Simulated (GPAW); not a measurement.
## Energy-loss spectra of BaTiO3 at finite momentum

What would EELS show for BaTiO3 at finite q?

Method: DFT, PBE, plane-wave PAW (GPAW data sets), scalar-relativistic, RPA, finite momentum transfer, in GPAW 26.7.0.

## 1. Starting point

Symmetry: P4/mmm, No. 123, tetragonal system. Conventional cell: a = 4.000 Å, b = 4.000 Å, c = 4.018 Å, α = 90.00°, β = 90.00°, γ = 90.00°. Ba has 12 O at 2.83 Å nearest. Nearest to Ti lie 6 O at 2.00 to 2.01 Å. O has 2 Ti at 2.00 Å and 4 Ba at 2.83 Å nearest. Nearest to O lie 2 Ti at 2.01 Å and 4 Ba at 2.83 Å. Farther neighbours and most contacts between anions are not listed.

Coordinates:

```
Ba Ti O
1.0
     3.99980    0.00000    0.00000
     0.00000    3.99980    0.00000
     0.00000    0.00000    4.01800
Ba Ti O
1 1 3
Direct
  0.00000 0.00000 0.00000
  0.50000 0.50000 0.50000
  0.00000 0.50000 0.50000
  0.50000 0.00000 0.50000
  0.50000 0.50000 0.00000
```

## 2. Bands for the response

The response needs many more empty bands than the density does.

This step: DFT, PBE, plane-wave PAW (GPAW data sets), scalar-relativistic, bands at fixed density (GPAW 26.7.0).

nscf.py

```python
from ase.dft.bandgap import bandgap
from gpaw import GPAW, FermiDirac

calc = GPAW('gs.gpw').fixed_density(kpts={'size': (8, 8, 8), 'gamma': True}, nbands=74, convergence={'bands': 68},
                                    occupations=FermiDirac(0.001), txt='nscf.txt')
print('gap (eV)', bandgap(calc, output=None)[0])
print('direct gap (eV)', bandgap(calc, direct=True, output=None)[0])
print('top band over the Fermi level (eV)', min(calc.get_eigenvalues(kpt=k)[67] for k in range(len(calc.get_ibz_k_points()))) - calc.get_fermi_level())
calc.write('full.gpw', mode='all')
```

Started as:

```
OMP_NUM_THREADS=1 python nscf.py
```

Numbers of over 12 decimals in the logs are rounded to 6 here.

The program printed:

```text
Diagonalizing LCAO Hamiltonian
Converting LCAO to pw mode
convergence criteria:
- Maximum integral of absolute [eigenst]ate change: 4e-08 eV^2 / valence electron
maximum number of iterations: 150

SCF iterations
|iter     |      energy | eigst |  dens |
|iter:   1||             | +3.53 |       |
|iter:   2||             | +2.37 |       |
|iter:   3||             | +1.30 |       |
[...]
|iter:  17||             | -6.58 |       |
|iter:  18||             | -7.05 |       |
|iter:  19||             | -7.46c|       |
SCF steps: 19
  __  _  _
 | _ |_)|_||  |
 |__||  | ||/\| - 26.7.0

Versions:
  Python: 3.12.14
  ASE:    3.29.0
  Numpy:  2.5.5
  Scipy:  1.18.1
  Libxc:  7.0.0

Input parameters:
  mode=PW(ecut=500.0),
  convergence={'bands': 68},
  gpts=array([21, 21, 21]),
  kpts=MonkhorstPack(size=(8, 8, 8), gamma=True),
  maxiter=150,
  nbands=74,
  occupations=Occupations(name='fermi-dirac', width=0.001, fixmagmom=False),
  parallel={},
  xc=XC(name='PBE')

--- standard output ---
gap (eV) 1.770847
direct gap (eV) 1.912032
top band over the Fermi level (eV) 37.875846
```

Wall time 4.4 min (1 thread of Arm Neoverse V2, shared host); peak memory 0.34 GiB.

Read-outs, printed or worked out from the files:

| Quantity | Value |
| --- | --- |
| gap on the k-mesh | 1.771 eV |
| direct gap on the mesh | 1.912 eV |

## 3. Loss at finite momentum

The inverse dielectric function at finite momentum is what electrons and inelastic X-rays measure.

This step: DFT, PBE, plane-wave PAW (GPAW data sets), scalar-relativistic, RPA, finite momentum transfer (GPAW 26.7.0).

eels.py

```python
import numpy as np
from gpaw.response.df import DielectricFunction

df = DielectricFunction('full.gpw', frequencies={'type': 'nonlinear', 'domega0': 0.03, 'omega2': 8},
                        ecut=50,
                        eta=0.15,
                        nbands=68,
                        txt='df.txt')
for i, q_c in enumerate([[0.1250000000, 0.0000000000, 0.0000000000], [0.2500000000, 0.0000000000, 0.0000000000], [0.3750000000, 0.0000000000, 0.0000000000]]):
    df.get_eels_spectrum(xc='RPA', q_c=np.array(q_c), filename=f'eels_{i}.csv')
```

Started as:

```
OMP_NUM_THREADS=1 python eels.py
```

The program printed:

```text
Using integrator: PointIntegrator
NonLinearFrequencyDescriptor(from 0.000 to 99.342 eV, 540 points)
Nonperiodic BCs:  [False False False]
Using integrator: PointIntegrator
NonLinearFrequencyDescriptor(from 0.000 to 99.342 eV, 540 points)
Nonperiodic BCs:  [False False False]

Calculating chi0 body with:
    Ground state adapter containing:
    Number of spins: 1
    Number of kpoints: 512
    Number of irreducible kpoints: 75
    Number of completely occupied states: 20
    Number of partially occupied states: 20

    Linear response parametrization:
    q_c: [0.125, 0.0, 0.0]
    Number of frequency points: 540
    Planewave cutoff: 50.0
    Number of bands: 68
    Number of planewaves: 53
    Broadening (eta): 0.15

Integrating chi0 body.

Symmetries of q_c:
    Direct symmetries (Uq -> q): 4
    Indirect symmetries (TUq -> q): 0
In total 4 allowed symmetries.

200 groups of equivalent kpoints. 60.9375% reduction.

Integral kind: spectral function
```

The job ended after 98 s (1 thread; peak memory 0.36 GiB).

Numbers from this step:

| Item | Value |
| --- | --- |
| centre of weight of the strongest loss peak in the window | 27.29 eV |

The loss function −Im 1/ε(q,E) has structure finer than the step of the table below, so its rows give means over 2 eV, whole bins alone (the curve runs from 0 to 36 eV). Peaks (eV: height): q = 0.20 Å⁻¹ 13.0: 1.02, 26.8: 2.22, 29.1: 1.67; q = 0.39 Å⁻¹ 12.8: 0.932, 26.8: 1.97, 29.1: 1.63; q = 0.59 Å⁻¹ 12.6: 0.853, 26.6: 1.68, 29.1: 1.45.

The momentum lies along (1.00, 0.00, 0.00). Loss function −Im 1/ε(q,E) against energy loss; means over each step:

```csv
energy loss (eV),q = 0.20 Å⁻¹,q = 0.39 Å⁻¹,q = 0.59 Å⁻¹
2,0.0138,0.00914,0.00586
4,0.105,0.108,0.0990
6,0.146,0.120,0.111
8,0.175,0.133,0.0935
10,0.273,0.261,0.235
12,0.611,0.593,0.543
14,0.615,0.580,0.527
16,0.368,0.355,0.322
18,0.371,0.347,0.308
20,0.319,0.317,0.314
22,0.382,0.398,0.429
24,0.995,0.985,0.958
26,1.58,1.47,1.30
28,1.34,1.26,1.13
30,1.31,1.28,1.22
32,1.07,1.10,1.11
34,0.796,0.820,0.859
```

## 4. What came out

```
centre of weight of the strongest loss peak in the window (loss at finite momentum, q = 0.20 per Å) : 27.3 eV
```

**Reading.** At q = 0.20 Å⁻¹ the loss function has distinct maxima near 24.5 eV, 26.7 eV, 29.1 eV and 31.0 eV. Heights and fine structure depend on the k-mesh and the broadening typed. Spin-orbit coupling is left out although heavy atoms are present. The window ends at 36 eV, and stronger loss can lie above it. Excitons are missing, and the PBE gap sets the onset of loss too low as a rule.

[Machine, clock and banner lines and Python warnings are left out of the logs.]

[Logs are printed without paths, hosts, clocks, repeated set-up lines and the standing remarks that a program may print on its own settings, such as how far it seeks lower states.]

[Hosts, paths, dates, database ids (printed as entryN), source tags and the programs' standing remarks are cut or masked in the printed files.]
